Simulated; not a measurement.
## BaTiO3 (Pm-3m): G0W0 against the exchange fraction of its start

Wanted: the sensitivity of G0W0 for BaTiO3 (Pm-3m) to the exact-exchange fraction.

Program: an electronic-structure code. Level of theory: G0W0 on a series of starts, plane waves, PAW. Results are calculated unless marked as measured.

**The experiments to reproduce.**

- Gap 3.2 eV: optical gap from first-derivative diffuse reflectance spectrum; UV-vis diffuse reflectance; powder (“Influence of Rapid Heat Treatment on the Photocatalytic Activity and Stability of Barium Titanates Against a Broad Range of Pollutants”, 2024, pmc:11596716).

- Gap 3.28 eV: optical gap from first-derivative diffuse reflectance spectrum; UV-vis diffuse reflectance; powder (commercial cubic reference powder, crystallite size 31.8 nm) (“Influence of Rapid Heat Treatment on the Photocatalytic Activity and Stability of Barium Titanates Against a Broad Range of Pollutants”, 2024, pmc:11596716).

Report form: the programs' logs are mostly left out.

**1. The starting structure**

It takes space group Pm-3m (No. 221, cubic). The conventional cell has a = 4.006 Å, b = 4.006 Å, c = 4.006 Å, α = 90.00°, β = 90.00°, γ = 90.00°. Nearest to Ba lie 12 O at 2.83 Å. Nearest to Ti lie 6 O at 2.00 Å. Nearest to O lie 2 Ti at 2.00 Å and 4 Ba at 2.83 Å. Farther neighbours and most contacts between anions are not listed.

Coordinates:

```cif
data_structure
_symmetry_space_group_name_H-M 'P 1'
_symmetry_Int_Tables_number 1
_cell_length_a 4.0060
_cell_length_b 4.0060
_cell_length_c 4.0060
_cell_angle_alpha 90.000
_cell_angle_beta 90.000
_cell_angle_gamma 90.000
_cell_volume 64.29
loop_
_atom_site_label
_atom_site_type_symbol
_atom_site_fract_x
_atom_site_fract_y
_atom_site_fract_z
_atom_site_occupancy
Ba1 Ba 0.50000 0.50000 0.50000 1
Ti2 Ti 0.00000 0.00000 0.00000 1
O3 O 0.50000 0.00000 0.00000 1
O4 O 0.00000 0.50000 0.00000 1
O5 O 0.00000 0.00000 0.50000 1
```

The cell and positions come from the Crystallography Open Database and are kept as given unless a step says otherwise. Spin-orbit coupling is left out unless a step names it.

**2. Start PBE**

G0W0 replaces the xc potential by the self-energy, built once from these orbitals. Only a window of levels is corrected, while the sums run over the empty bands that the input names. This step takes PAW set soft_1 files.

This step: G0W0 on PBE, plane waves, PAW; PAW set soft_1.

Contents of input.yaml:

```yaml
crystal:
  lattice:
    - [4.006, 0.0, 0.0]
    - [0.0, 4.006, 0.0]
    - [0.0, 0.0, 4.006]
  atoms:
    - { symbol: Ba, position: [0.5, 0.5, 0.5] }
    - { symbol: Ti, position: [0.0, 0.0, 0.0] }
    - { symbol: O, position: [0.5, 0.0, 0.0] }
    - { symbol: O, position: [0.0, 0.5, 0.0] }
    - { symbol: O, position: [0.0, 0.0, 0.5] }
kpoints:
  mp_grid: { grid: [4, 4, 4] }
hamiltonian:
  xc: pbe
  pseudopotentials: { kind: paw, paw: { folder: soft_1 } }
scf:
  occupations: { method: fixed }
gw:
  n_empty_bands: 268
  ecut_chi: 150.0
  qp_bands: [v2, c2]
  qp_kpoints: band_edges
  screening: { model: contour_deformation }
```

Started as:

```bash
dft run input.yaml --threads 3 --pin off --max-ram 92160MiB --backend cuda --events-out ev --progress --plain --runs-dir out --devices 1 --max-vram 13GiB
```

Elapsed: 8.5 s, on 1 × NVIDIA H100 80GB HBM3 (shared by 6 runs) with 3 threads of AMD EPYC 7R13 (Zen 3), shared host; peak memory 1.2 GiB; 9.8 s of CPU time.

This step gave:

| Quantity | Value |
| --- | --- |
| bands summed | 288 |
| RPA ε∞ on this mesh (eigenvalues) | 7.004, 7.004, 7.004 |
| plane waves in the screening matrix | 257 |
| q-points in the mesh | 64 |
| G0W0 gap on the mesh | 3.155 eV |
| k of the valence top | -0.5, -0.5, -0.5 |
| k of the conduction bottom | 0, 0, 0 |
| starting gap on the mesh | 1.791 eV |
| Z at the valence top | 0.7054 |
| Z at the conduction bottom | 0.7253 |
| least direct G0W0 gap on the computed points | 3.268 eV |

The gap on the mesh goes from 1.79 eV to 3.16 eV, a correction of +1.36 eV. Between the two edge states, bare exchange in place of the xc potential would open the gap by 12.73 eV, and correlation takes back 11.37 eV.

**3. Start PBE with 10 % screened exact exchange**

The share of exact exchange in the start is moved, to follow start and result together. These starts are built on PBE, whatever the semilocal base run was.

This step: G0W0 on PBE, screened, (fraction 0.1, omega 0.2078 1/A), plane waves, PAW; PAW set soft_1.

Edit input.yaml of step 2 so:

```diff
@@ -14,3 +14,6 @@
 hamiltonian:
-  xc: pbe
+  xc:
+    exchange: pbe
+    correlation: pbe
+    exx: { coeff: 0.1, omega: 0.2078 }
   pseudopotentials: { kind: paw, paw: { folder: soft_1 } }
```

Elapsed: 20 s, on 1 × NVIDIA H100 80GB HBM3 (shared by 6 runs) with 3 threads; peak memory 1.4 GiB.

Numbers from this step:

| Item | Value |
| --- | --- |
| bands summed | 288 |
| RPA ε∞ on this mesh (eigenvalues) | 5.944, 5.944, 5.944 |
| plane waves in the screening matrix | 257 |
| q-points in the mesh | 64 |
| G0W0 gap on the mesh | 3.264 eV |
| k of the valence top | -0.5, -0.5, -0.5 |
| k of the conduction bottom | 0, 0, 0 |
| starting gap on the mesh | 2.317 eV |
| Z at the valence top | 0.7262 |
| Z at the conduction bottom | 0.7442 |
| least direct G0W0 gap on the computed points | 3.382 eV |

Against the run with 4×4×4 mesh, 268 empty bands, screening to 150 eV, PAW set soft_1 files on PBE, the gap moves by +0.11 eV, while the start moved by +0.53 eV.

**4. Start PBE with 15 % screened exact exchange**

This step: G0W0 on PBE, screened, (fraction 0.15, omega 0.2078 1/A), plane waves, PAW; PAW set soft_1.

Edit input.yaml of step 3 so:

```diff
@@ -17,3 +17,3 @@
     correlation: pbe
-    exx: { coeff: 0.1, omega: 0.2078 }
+    exx: { coeff: 0.15, omega: 0.2078 }
   pseudopotentials: { kind: paw, paw: { folder: soft_1 } }
```

The job ended after 30 s (1 × NVIDIA H100 80GB HBM3 (shared by 6 runs) with 3 threads; peak memory 1.4 GiB; 36 s of CPU time).

This step gave:

| Property | Result |
| --- | --- |
| bands summed | 288 |
| RPA ε∞ on this mesh (eigenvalues) | 5.535, 5.535, 5.535 |
| plane waves in the screening matrix | 257 |
| G0W0 gap on the mesh | 3.315 eV |
| k of the valence top | -0.5, -0.5, -0.5 |
| k of the conduction bottom | 0, 0, 0 |
| starting gap on the mesh | 2.596 eV |
| least direct G0W0 gap on the computed points | 3.435 eV |

Against the run with 4×4×4 mesh, 268 empty bands, screening to 150 eV, PAW set soft_1 files on PBE with 10 % screened exact exchange, the gap moves by +0.05 eV, while the start moved by +0.28 eV.

**5. Start PBE with 20 % screened exact exchange**

This step: G0W0 on PBE, screened, (fraction 0.2, omega 0.2078 1/A), plane waves, PAW; PAW set soft_1.

Edit input.yaml of step 4 so:

```diff
@@ -17,3 +17,3 @@
     correlation: pbe
-    exx: { coeff: 0.15, omega: 0.2078 }
+    exx: { coeff: 0.2, omega: 0.2078 }
   pseudopotentials: { kind: paw, paw: { folder: soft_1 } }
```

Wall time 22 s (1 × NVIDIA H100 80GB HBM3 (shared by 6 runs) with 3 threads); peak memory 1.4 GiB.

This step gave:

| Item | Value |
| --- | --- |
| bands summed | 288 |
| RPA ε∞ on this mesh (eigenvalues) | 5.183, 5.183, 5.183 |
| plane waves in the screening matrix | 257 |
| G0W0 gap on the mesh | 3.365 eV |
| k of the valence top | -0.5, -0.5, -0.5 |
| k of the conduction bottom | 0, 0, 0 |
| starting gap on the mesh | 2.886 eV |
| least direct G0W0 gap on the computed points | 3.487 eV |

Against the run with 4×4×4 mesh, 268 empty bands, screening to 150 eV, PAW set soft_1 files on PBE with 15 % screened exact exchange, the gap moves by +0.05 eV, while the start moved by +0.29 eV.

**6. Start PBE with 40 % screened exact exchange**

This step: G0W0 on PBE, screened, (fraction 0.4, omega 0.2078 1/A), plane waves, PAW; PAW set soft_1.

Edit input.yaml of step 5 so:

```diff
@@ -17,3 +17,3 @@
     correlation: pbe
-    exx: { coeff: 0.2, omega: 0.2078 }
+    exx: { coeff: 0.4, omega: 0.2078 }
   pseudopotentials: { kind: paw, paw: { folder: soft_1 } }
```

Elapsed: 24 s, on 1 × NVIDIA H100 80GB HBM3 (shared by 6 runs) with 3 threads; peak memory 1.4 GiB; 30 s of CPU time.

Numbers from this step:

| Property | Result |
| --- | --- |
| bands summed | 288 |
| RPA ε∞ on this mesh (eigenvalues) | 4.157, 4.157, 4.157 |
| plane waves in the screening matrix | 257 |
| G0W0 gap on the mesh | 3.559 eV |
| k of the valence top | -0.5, -0.5, -0.5 |
| k of the conduction bottom | 0, 0, 0 |
| starting gap on the mesh | 4.145 eV |
| least direct G0W0 gap on the computed points | 3.692 eV |

Against the run with 4×4×4 mesh, 268 empty bands, screening to 150 eV, PAW set soft_1 files on PBE with 20 % screened exact exchange, the gap moves by +0.19 eV, while the start moved by +1.26 eV.

**7. Start PBE with 60 % screened exact exchange**

This step: G0W0 on PBE, screened, (fraction 0.6, omega 0.2078 1/A), plane waves, PAW; PAW set soft_1.

Edit input.yaml of step 6 so:

```diff
@@ -17,3 +17,3 @@
     correlation: pbe
-    exx: { coeff: 0.4, omega: 0.2078 }
+    exx: { coeff: 0.6, omega: 0.2078 }
   pseudopotentials: { kind: paw, paw: { folder: soft_1 } }
```

The job ended after 23 s (1 × NVIDIA H100 80GB HBM3 (shared by 6 runs) with 3 threads; peak memory 1.5 GiB; 31 s of CPU time).

This step gave:

```yaml
bands_summed: 288
rpa_eps_infinity_on_this_mesh_eigenvalues: 3.500, 3.500, 3.500
plane_waves_in_the_screening_matrix: 257
g0w0_gap_on_the_mesh: 3.764 eV
k_of_the_valence_top: -0.5, -0.5, -0.5
k_of_the_conduction_bottom: 0, 0, 0
starting_gap_on_the_mesh: 5.553 eV
least_direct_g0w0_gap_on_the_computed_points: 3.910 eV
```

Against the run with 4×4×4 mesh, 268 empty bands, screening to 150 eV, PAW set soft_1 files on PBE with 40 % screened exact exchange, the gap moves by +0.21 eV, while the start moved by +1.41 eV.

**8. The series**

All with 4×4×4 mesh, 268 empty bands, screening to 150 eV, PAW set soft_1 files. The hybrids mix exact exchange into PBE, at short range alone; the row at zero is PBE. Times are wall times on 1 × NVIDIA H100 80GB HBM3 (shared by 6 runs) with 3 threads of AMD EPYC 7R13 (Zen 3), shared host, good to a factor of about two.

```csv
exact-exchange fraction,starting gap (eV),G0W0 gap (eV),shift (eV),mean RPA ε∞,time
0,1.79,3.16,+1.36,7.00,8.5 s
0.1,2.32,3.26,+0.95,5.94,20 s
0.15,2.60,3.32,+0.72,5.53,30 s
0.2,2.89,3.36,+0.48,5.18,22 s
0.4,4.14,3.56,−0.59,4.16,24 s
0.6,5.55,3.76,−1.79,3.50,23 s
```

How the two edges are built up, in eV (the quasiparticle level is the starting level plus Σx plus Σc less Vxc):

```csv
run,edge,start,Σx,Σc,Vxc,Z,QP
PBE,valence top,10.24,-25.85,4.77,-20.77,0.71,9.93
PBE,conduction bottom,12.03,-12.63,-6.60,-20.28,0.73,13.08
PBE with 60 % screened exact exchange,valence top,7.63,-26.03,3.79,-23.64,0.80,9.03
PBE with 60 % screened exact exchange,conduction bottom,13.18,-11.15,-5.48,-16.24,0.82,12.79
```

For a hybrid start, Vxc holds its share of exact exchange.

**9. Results**

```json
{
  "PBE": "start 1.79 eV, G0W0 3.16 eV",
  "PBE with 10 % screened exact exchange": "start 2.32 eV, G0W0 3.26 eV",
  "PBE with 15 % screened exact exchange": "start 2.60 eV, G0W0 3.32 eV",
  "PBE with 20 % screened exact exchange": "start 2.89 eV, G0W0 3.36 eV",
  "PBE with 40 % screened exact exchange": "start 4.14 eV, G0W0 3.56 eV",
  "PBE with 60 % screened exact exchange": "start 5.55 eV, G0W0 3.76 eV",
  "known limits": "not at the basis limit; no spin-orbit coupling; coarse k mesh"
}
```

What this shows: From 0 to 0.6 the starting gap changes by +3.76 eV and the G0W0 gap by +0.61 eV, while the mean ε∞ goes from 7.00 to 3.50. The correction changes sign near 0.29, where start and G0W0 agree at about 3.45 eV. Against experiment, by G0W0@PBE: the gap of 3.16 eV lies −0.04 eV from the measured 3.2 eV (optical, 2024); the gap of 3.16 eV lies −0.12 eV from the measured 3.28 eV (optical, 2024). An exciton line or allowed optical edge lies below the quasiparticle gap by the binding energy; a forbidden edge can push the onset above it. The fundamental gap at the top of the series is 3.76 eV. These are gaps on a coarse mesh. The calculation has static nuclei and no excitons; a measured gap holds zero-point and thermal motion, which mostly lowers it. Bands and cutoff are finite, so the gap is not at the basis limit. The miss can reach some tenths of an eV and take either sign; the mesh is an error of its own. The 4×4×4 mesh is coarse for this cell (its supercell is 16 Å along the shortest edge). The RPA ε∞ on it, from the PBE start, is 7.00; such meshes misread the long-range screening, most where the gap is narrow. This is the ideal cubic cell; many perovskites, halides above all, are cubic only on average, and local tilts or off-centring can widen the gap. The many-body steps are scalar-relativistic: spin-orbit coupling is not in them.

[Paths, hosts, dates, memory and timing lines, banners, echoed tables and standing remarks are left out of the program output.]

[Logs are printed without paths, hosts, clocks, repeated set-up lines and the standing remarks that a program may print on its own settings, such as how far it seeks lower states.]

[Runs of the session that timed out or met a known fault of the program may be left out.]

[Cells called generated may have been cut or substituted from an entry of the Crystallography Open Database or the Materials Project.]

[Hosts, paths, dates, database ids (printed as entryN), source tags and the programs' standing remarks are cut or masked in the printed files.]
